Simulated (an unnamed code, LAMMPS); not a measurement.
**A frame of liquid (Cs,Li,Na)(Cl,Br) from 1200 K (96 atoms): geometry optimisation**

How does a frame of liquid (Cs,Li,Na)(Cl,Br) from 1200 K (96 atoms) relax, and what do bonds, charges and levels look like afterwards?

Program: the unnamed code. Level of theory: Kohn-Sham DFT, PBE, PAW (set soft_2), plane waves. Results are calculated unless marked as measured.

This is a report of a sequence of runs, with most program output left out.

### Step 1. Set-up

The cell holds 96 atoms: 28 Cs, 9 Li, 11 Na, 27 Cl and 21 Br. Its edges and angles: a = 16.206 Å, b = 16.206 Å, c = 16.206 Å, α = 90.0°, β = 90.0°, γ = 90.0°. 96 atoms (28 Cs, 9 Li, 11 Na, 27 Cl, 21 Br) placed at random at 2.6 g/cm³, melted at 1800 K for 10 ps at fixed volume with the Lennard-Jones and Coulomb ion parameters for SPC/E (Joung and Cheatham, J. Phys. Chem. B 112, 9020 (2008)), full charges. Snapshot at the end of a hold of 20 ps at 1200 K and fixed volume.

What the set-up can't give: The network of bonds at the start is that of the classical potential that made the cell. The ion parameters were fitted for water, not for melts, so the starting structure of this cell may lie well off the real melt's. Sampling is at Γ alone, for a cell whose shortest periodic width is 16 Å. No spin–orbit coupling is included, so levels derived from the heavy atoms are approximate.

### Step 2. The classical run that made the cell

A classical potential makes the cell.

This step: classical MD, Lennard-Jones and Coulomb ion parameters for SPC/E (Joung and Cheatham, J. Phys. Chem. B 112, 9020 (2008)), full charges (LAMMPS 22 Jul 2025 - Update 4).

The input, in.lmp:

```
# melt-quench of Cs28Li9Na11Cl27Br21
units metal
atom_style charge
boundary p p p
region box block 0 16.2059 0 16.2059 0 16.2059
create_box 5 box
mass 1 132.9055   # Cs
mass 2 6.9400   # Li
mass 3 22.9898   # Na
mass 4 35.4500   # Cl
mass 5 79.9040   # Br
create_atoms 1 random 28 397424 NULL overlap 2.2 maxtry 2000
create_atoms 2 random 9 397431 NULL overlap 2.2 maxtry 2000
create_atoms 3 random 11 397438 NULL overlap 2.2 maxtry 2000
create_atoms 4 random 27 397445 NULL overlap 2.2 maxtry 2000
create_atoms 5 random 21 397452 NULL overlap 2.2 maxtry 2000
pair_style lj/cut/coul/long 9.0
pair_modify mix arithmetic tail yes
pair_coeff 1 1 0.003897 3.6010   # Cs
pair_coeff 2 2 0.014602 1.4094   # Li
pair_coeff 3 3 0.015292 2.1595   # Na
pair_coeff 4 4 0.000554 4.8305   # Cl
pair_coeff 5 5 0.001169 4.9017   # Br
set type 1 charge 1
set type 2 charge 1
set type 3 charge 1
set type 4 charge -1
set type 5 charge -1
kspace_style pppm 1.0e-4
neigh_modify delay 0 every 1 check yes
thermo_style custom step time temp pe press density
thermo_modify norm yes
timestep 0.002
thermo 100
# [... 18 lines left out ...]
compute msd all msd com yes
thermo 2500
fix md all nvt temp 1200 1200 0.2
run 10000 post no
print "== T1200: mean square displacement over the hold $(c_msd[4]:%.2f) A^2"
unfix md
uncompute msd
write_dump all custom T1200.dump id type xs ys zs modify sort id
```

Started as:

```sh
> lmp -in in.lmp -log none -nocite
```

### Step 3. Single point at the start

A single point comes first, to see the forces before anything moves.

The input, input.yaml:

```yaml
crystal:
  lattice:
    - [16.2059, 0.0, 0.0]
    - [0.0, 16.2059, 0.0]
    - [0.0, 0.0, 16.2059]
  atoms:
    - { symbol: Cs, position: [0.17667, 0.78307, 0.45628] }
    - { symbol: Cs, position: [0.10456, 0.5858, 0.9357] }
    - { symbol: Cs, position: [0.3165, 0.03478, 0.55461] }
    - { symbol: Cs, position: [0.1966, 0.07931, 0.01545] }
    - { symbol: Cs, position: [0.03586, 0.58799, 0.31919] }
    - { symbol: Cs, position: [0.75605, 0.90375, 0.36527] }
    - { symbol: Cs, position: [0.81872, 0.36226, 0.71976] }
    - { symbol: Cs, position: [0.40858, 0.50288, 0.83194] }
    - { symbol: Cs, position: [0.00479, 0.98774, 0.23905] }
    - { symbol: Cs, position: [0.35201, 0.6824, 0.0183] }
    - { symbol: Cs, position: [0.2862, 0.49552, 0.22978] }
    - { symbol: Cs, position: [0.93926, 0.41761, 0.11572] }
    - { symbol: Cs, position: [0.02536, 0.71665, 0.6527] }
    - { symbol: Cs, position: [0.80683, 0.71261, 0.17876] }
    - { symbol: Cs, position: [0.47995, 0.89518, 0.2829] }
    - { symbol: Cs, position: [0.23715, 0.83931, 0.14489] }
    - { symbol: Cs, position: [0.95196, 0.21648, 0.90644] }
    - { symbol: Cs, position: [0.2329, 0.20099, 0.30335] }
    - { symbol: Cs, position: [0.69714, 0.75139, 0.76714] }
    - { symbol: Cs, position: [0.87799, 0.87895, 0.97894] }
    - { symbol: Cs, position: [0.17108, 0.43695, 0.51136] }
    - { symbol: Cs, position: [0.72478, 0.10578, 0.68512] }
    - { symbol: Cs, position: [0.41773, 0.81173, 0.65002] }
    - { symbol: Cs, position: [0.10341, 0.90659, 0.871] }
    - { symbol: Cs, position: [0.49413, 0.69251, 0.43775] }
    - { symbol: Cs, position: [0.98775, 0.28178, 0.40509] }
    - { symbol: Cs, position: [0.98582, 0.0963, 0.61463] }
    - { symbol: Cs, position: [0.20797, 0.18855, 0.7093] }
    - { symbol: Li, position: [0.66621, 0.68984, 0.00453] }
    - { symbol: Li, position: [0.44512, 0.04495, 0.79317] }
    - { symbol: Li, position: [0.7173, 0.18836, 0.99178] }
    - { symbol: Li, position: [0.46908, 0.24732, 0.60095] }
    - { symbol: Li, position: [0.24965, 0.32322, 0.91407] }
    - { symbol: Li, position: [0.61686, 0.38533, 0.16323] }
    - { symbol: Li, position: [0.89501, 0.62874, 0.86097] }
    - { symbol: Li, position: [0.61338, 0.53059, 0.59498] }
    - { symbol: Li, position: [0.59176, 0.95691, 0.55458] }
    - { symbol: Na, position: [0.59069, 0.95846, 0.04196] }
    - { symbol: Na, position: [0.54575, 0.61073, 0.19492] }
    - { symbol: Na, position: [0.42346, 0.35761, 0.04036] }
    - { symbol: Na, position: [0.49098, 0.16073, 0.08121] }
    - { symbol: Na, position: [0.54306, 0.13706, 0.43424] }
    - { symbol: Na, position: [0.71916, 0.5045, 0.98221] }
    - { symbol: Na, position: [0.77013, 0.34956, 0.43517] }
    - { symbol: Na, position: [0.71856, 0.52051, 0.3308] }
    - { symbol: Na, position: [0.59559, 0.28446, 0.84078] }
    - { symbol: Na, position: [0.78811, 0.18429, 0.21485] }
    - { symbol: Na, position: [0.86184, 0.59107, 0.54241] }
    - { symbol: Cl, position: [0.32519, 0.24323, 0.08625] }
    - { symbol: Cl, position: [0.48623, 0.44712, 0.20913] }
    - { symbol: Cl, position: [0.36127, 0.69068, 0.22] }
    - { symbol: Cl, position: [0.44381, 0.19565, 0.74344] }
    - { symbol: Cl, position: [0.01804, 0.49458, 0.62258] }
    - { symbol: Cl, position: [0.91124, 0.48968, 0.91952] }
    - { symbol: Cl, position: [0.82832, 0.90902, 0.18275] }
    - { symbol: Cl, position: [0.5549, 0.08798, 0.91631] }
    - { symbol: Cl, position: [0.02826, 0.73579, 0.85717] }
    - { symbol: Cl, position: [0.57379, 0.75781, 0.09494] }
    - { symbol: Cl, position: [0.62446, 0.21755, 0.55069] }
    - { symbol: Cl, position: [0.76747, 0.22413, 0.84507] }
    - { symbol: Cl, position: [0.72152, 0.52681, 0.5028] }
    - { symbol: Cl, position: [0.9206, 0.04056, 0.81383] }
    - { symbol: Cl, position: [0.66984, 0.3144, 0.30196] }
    - { symbol: Cl, position: [0.79213, 0.67697, 0.98486] }
    - { symbol: Cl, position: [0.27796, 0.36964, 0.77716] }
    - { symbol: Cl, position: [0.11409, 0.36489, 0.3187] }
    - { symbol: Cl, position: [0.91296, 0.1351, 0.29778] }
    - { symbol: Cl, position: [0.8936, 0.4254, 0.33212] }
    - { symbol: Cl, position: [0.59598, 0.30235, 0.02724] }
    - { symbol: Cl, position: [0.0005, 0.69811, 0.47301] }
    - { symbol: Cl, position: [0.84317, 0.63907, 0.70228] }
    - { symbol: Cl, position: [0.59307, 0.98046, 0.40868] }
    - { symbol: Cl, position: [0.13302, 0.26121, 0.96755] }
    - { symbol: Cl, position: [0.81224, 0.27281, 0.06457] }
    - { symbol: Cl, position: [0.47477, 0.98827, 0.64032] }
    - { symbol: Br, position: [0.65126, 0.69505, 0.30744] }
    - { symbol: Br, position: [0.11325, 0.96045, 0.6183] }
    - { symbol: Br, position: [0.61703, 0.45334, 0.75914] }
    [... 12 atom lines left out ...]
    - { symbol: Br, position: [0.11979, 0.19836, 0.53565] }
    - { symbol: Br, position: [0.38143, 0.21018, 0.47756] }
    - { symbol: Br, position: [0.29385, 0.71108, 0.79209] }
    - { symbol: Br, position: [0.52093, 0.58122, 0.98194] }
    - { symbol: Br, position: [0.10092, 0.6271, 0.12696] }
    - { symbol: Br, position: [0.68283, 0.87996, 0.92478] }
kpoints:
  mp_grid: { grid: [1, 1, 1] }
hamiltonian:
  xc: pbe
scf:
  occupations: { method: fixed }
output:
  forces: true
  stress: true
  populations: true
  dos:
    method: { smearing: { sigma: 0.1 } }
    de: 0.1
    projected: { site_lists: { Br: [Br], Cl: [Cl], Cs: [Cs], Li: [Li], Na: [Na] } }
  eigenvalues: true
```

Started as:

```sh
> dft run input.yaml --threads 4 --pin off --max-ram 8192MiB --backend cpu --events-out ev --progress --plain --runs-dir out
```

The job ended after 32 s (4 threads of AMD EPYC 9R45, shared host; peak memory 5.6 GiB; 2 min of CPU time).

Numbers from this run:

```
free energy                                      : -264721.6857 eV
free energy per atom                             : -2757.5176 eV/atom
SCF cycles                                       : 8
pressure                                         : 0.8067 GPa
r.m.s. force component                           : 0.453 eV/Å
longest force                                    : 2.066 eV/Å
Fermi energy                                     : 0.7926 eV
gap (highest filled to lowest empty level) : 3.018 eV
spilling of the projection                       : 0.004788
```

The r.m.s. force component of 0.45 eV/Å and the pressure of 0.81 GPa set the starting point.

Length of the force by element:

| element | coordination | atoms | mean length of the force (eV/Å) | spread | least | most |
| --- | --- | --- | --- | --- | --- | --- |
| Br | all | 21 | 0.684 | 0.39 | 0.156 | 1.49 |
| Cl | all | 27 | 0.698 | 0.457 | 0.255 | 2.07 |
| Cs | all | 28 | 0.725 | 0.435 | 0.130 | 1.69 |
| Li | all | 9 | 0.584 | 0.463 | 0.0917 | 1.77 |
| Na | all | 11 | 0.416 | 0.186 | 0.146 | 0.728 |

### Step 4. Relaxation

The atoms are relaxed in the fixed cell, aiming at the force tolerance of the input.

input.yaml, the sections that differ from step 3:

```yaml
output:
  forces: true
relax:
  f_tol: 0.03
  max_steps: 90
# crystal, kpoints, hamiltonian, scf: as in step 3
```

It took 11 min on 4 threads; peak memory 5.1 GiB.

The steps of the relaxation (22 of 48):

| step | energy less that of the first step (eV) | largest force component (eV/Å) |
| --- | --- | --- |
| 1 | 0.0000 | 1.6321 |
| 3 | -8.3689 | 0.5020 |
| 5 | -11.5716 | 0.2149 |
| 8 | -13.3588 | 0.1466 |
| 10 | -13.8926 | 0.1215 |
| 12 | -14.1723 | 0.0564 |
| 14 | -14.4434 | 0.0802 |
| 17 | -14.6979 | 0.0528 |
| 19 | -14.7932 | 0.0685 |
| 21 | -14.8675 | 0.0909 |
| 23 | -14.9261 | 0.0660 |
| 26 | -15.0092 | 0.2236 |
| 28 | -15.0526 | 0.0664 |
| 30 | -15.0898 | 0.0559 |
| 32 | -15.1025 | 0.0279 |
| 35 | -15.1546 | 0.0352 |
| 37 | -15.1880 | 0.1037 |
| 39 | -15.2395 | 0.0620 |
| 41 | -15.2544 | 0.0725 |
| 44 | -15.3001 | 0.0398 |
| 46 | -15.3224 | 0.0214 |
| 48 | -15.3305 | 0.0170 |

The atoms that moved most (Å):

| atom | dx | dy | dz | length |
| --- | --- | --- | --- | --- |
| Na44 | -0.946 | -0.547 | 3.683 | 3.842 |
| Cs19 | 2.387 | 0.636 | -1.423 | 2.850 |
| Cs7 | 2.577 | 0.629 | 0.680 | 2.738 |
| Br85 | -0.014 | -0.586 | 2.071 | 2.153 |
| Cs10 | 1.076 | 1.687 | -0.728 | 2.129 |
| Li36 | 1.214 | -0.061 | 1.532 | 1.955 |
| Cs13 | 1.524 | -1.073 | -0.050 | 1.864 |
| Cs26 | -1.467 | 0.474 | 1.007 | 1.842 |

The relaxation changed the energy by -160 meV/atom, and atoms moved by 1.2 Å r.m.s., 3.8 Å at most.

### Step 5. Distances and neighbours after relaxation

Bonds before and after, by the cutoffs listed below:

| pair | bonds before | bonds after | mean before (Å) | mean after (Å) | spread before (Å) | spread after (Å) |
| --- | --- | --- | --- | --- | --- | --- |
| Cs-Cl | 63 | 75 | 3.433 | 3.593 | 0.355 | 0.206 |
| Cl-Na | 27 | 29 | 2.934 | 2.770 | 0.215 | 0.076 |
| Cl-Li | 22 | 24 | 2.525 | 2.396 | 0.183 | 0.069 |
| Br-Na | 14 | 18 | 2.972 | 2.981 | 0.221 | 0.058 |
| Br-Li | 8 | 10 | 2.627 | 2.582 | 0.200 | 0.054 |

Density 2.60 g/cm³, 44.34 Å³ an atom.

Pair distribution functions g(r), in bins of 0.2 Å:

| r (Å) | total | Cs-Cs | Cs-Cl | Cs-Br | Cs-Na | Cs-Li | Cl-Cl |
| --- | --- | --- | --- | --- | --- | --- | --- |
| 2.20 | 0.22 | 0.00 | 0.00 | 0.00 | 0.00 | 0.00 | 0.00 |
| 2.40 | 1.27 | 0.00 | 0.00 | 0.00 | 0.00 | 0.00 | 0.00 |
| 2.60 | 0.91 | 0.00 | 0.00 | 0.00 | 0.00 | 0.00 | 0.00 |
| 2.80 | 1.13 | 0.00 | 0.00 | 0.00 | 0.00 | 0.00 | 0.00 |
| 3.00 | 0.70 | 0.00 | 0.00 | 0.00 | 0.00 | 0.00 | 0.00 |
| 3.20 | 0.14 | 0.00 | 0.00 | 0.00 | 0.00 | 0.00 | 0.00 |
| 3.40 | 1.22 | 0.00 | 6.11 | 0.95 | 0.00 | 0.00 | 0.00 |
| 3.60 | 1.91 | 0.00 | 4.22 | 7.27 | 0.00 | 0.00 | 1.39 |
| 3.80 | 1.66 | 0.00 | 2.02 | 6.23 | 0.37 | 0.93 | 2.50 |
| 4.00 | 0.89 | 0.00 | 0.42 | 1.81 | 0.33 | 0.85 | 2.35 |
| 4.20 | 1.21 | 0.25 | 0.38 | 0.65 | 1.84 | 4.21 | 1.60 |
| 4.40 | 1.01 | 1.10 | 0.34 | 0.31 | 1.71 | 1.05 | 2.17 |
| 4.60 | 0.92 | 2.23 | 0.10 | 0.00 | 1.31 | 0.95 | 1.10 |
| 4.80 | 0.90 | 1.30 | 0.19 | 0.25 | 1.67 | 0.59 | 1.02 |
| 5.00 | 1.09 | 2.97 | 0.63 | 0.35 | 0.44 | 1.07 | 1.31 |
| 5.20 | 1.12 | 2.42 | 0.66 | 0.31 | 1.64 | 1.23 | 1.39 |
| 5.40 | 0.87 | 2.07 | 0.31 | 0.59 | 0.38 | 0.70 | 0.79 |
| 5.60 | 0.91 | 1.38 | 0.43 | 0.09 | 0.18 | 1.09 | 0.30 |
| 5.80 | 1.03 | 1.29 | 0.93 | 0.68 | 1.16 | 1.21 | 0.83 |
| 6.00 | 0.92 | 1.31 | 0.81 | 0.64 | 0.91 | 1.86 | 0.52 |
| 6.20 | 0.95 | 0.79 | 0.76 | 0.75 | 0.87 | 0.70 | 1.20 |
| 6.40 | 0.91 | 0.74 | 1.09 | 0.77 | 0.67 | 0.50 | 0.68 |
| 6.60 | 0.97 | 0.40 | 0.82 | 1.18 | 0.64 | 0.15 | 0.96 |
| 6.80 | 0.95 | 1.40 | 1.25 | 0.94 | 0.83 | 0.30 | 0.90 |
| 7.00 | 0.99 | 0.80 | 1.05 | 1.23 | 0.67 | 0.55 | 0.95 |
| 7.20 | 1.22 | 0.92 | 1.56 | 1.55 | 0.64 | 0.65 | 0.89 |
| 7.40 | 1.08 | 1.27 | 1.18 | 1.85 | 0.80 | 0.61 | 1.02 |
| 7.60 | 1.01 | 0.60 | 1.51 | 0.95 | 0.76 | 0.81 | 1.46 |

Bonds by pair of elements; cutoffs follow the first minimum of g(r), held within bounds set by covalent radii, and pairs that aren't listed don't count as bonded:

| pair A-B | cutoff (Å) | bonds | mean length (Å) | spread (Å) | shortest (Å) | B about A | A about B |
| --- | --- | --- | --- | --- | --- | --- | --- |
| Cs-Cl | 4.33 | 75 | 3.59 | 0.206 | 3.32 | 2.68 | 2.78 |
| Cs-Br | 4.26 | 81 | 3.74 | 0.169 | 3.46 | 2.89 | 3.86 |
| Cl-Na | 3.27 | 29 | 2.77 | 0.076 | 2.65 | 1.07 | 2.64 |
| Cl-Li | 2.93 | 24 | 2.40 | 0.069 | 2.24 | 0.889 | 2.67 |
| Br-Na | 3.48 | 18 | 2.98 | 0.058 | 2.88 | 0.857 | 1.64 |
| Br-Li | 3.08 | 10 | 2.58 | 0.054 | 2.46 | 0.476 | 1.11 |

The cutoff for Cs-Br falls short of the minimum of g(r), so counts run low and odd coordinations can be artefacts.

How many atoms have how many bonded neighbours:

| element | mean | 3 | 4 | 5 | 6 | 7 | 8 |
| --- | --- | --- | --- | --- | --- | --- | --- |
| Br | 5.19 | 0 | 2 | 13 | 6 | 0 | 0 |
| Cl | 4.74 | 0 | 13 | 8 | 6 | 0 | 0 |
| Cs | 5.57 | 0 | 2 | 12 | 11 | 2 | 1 |
| Li | 3.78 | 2 | 7 | 0 | 0 | 0 | 0 |
| Na | 4.27 | 0 | 8 | 3 | 0 | 0 | 0 |

Bond angles (no mean is given where the spread exceeds 20°):

| angle | count | mean (°) | spread (°) |
| --- | --- | --- | --- |
| Br-Cs-Cl | 178 | - | - |
| Cs-Br-Cs | 141 | - | - |
| Br-Cs-Br | 101 | - | - |
| Cs-Cl-Cs | 99 | - | - |
| Cl-Cs-Cl | 88 | - | - |

Bond length by coordination (bonds to H left out):

| element | coordination | atoms | mean bond length (Å) |
| --- | --- | --- | --- |
| Br | 4 | 2 | 3.32 |
| Br | 5 | 13 | 3.45 |
| Br | 6 | 6 | 3.66 |
| Cl | 4 | 13 | 3.04 |
| Cl | 5 | 8 | 3.19 |
| Cl | 6 | 6 | 3.38 |
| Cs | 4 | 2 | 3.55 |
| Cs | 5 | 12 | 3.63 |
| Cs | 6 | 11 | 3.67 |
| Cs | 7 | 2 | 3.84 |
| Cs | 8 | 1 | 3.79 |
| Li | 3 | 2 | 2.35 |
| Li | 4 | 7 | 2.47 |
| Na | 4 | 8 | 2.82 |
| Na | 5 | 3 | 2.91 |

For some of the pairs, g(r) has its first main peak near 3.5 Å (Cs-Cl), 3.7 Å (Cs-Br) and 4.2 Å (Cs-Li).

(Continued in part 2 of 2.)

[Logs are printed without paths, hosts, clocks, repeated set-up lines and the standing remarks that a program may print on its own settings, such as how far it seeks lower states.]

[Hosts, paths, dates, database ids (printed as entryN), source tags and the programs' standing remarks are cut or masked in the printed files.]
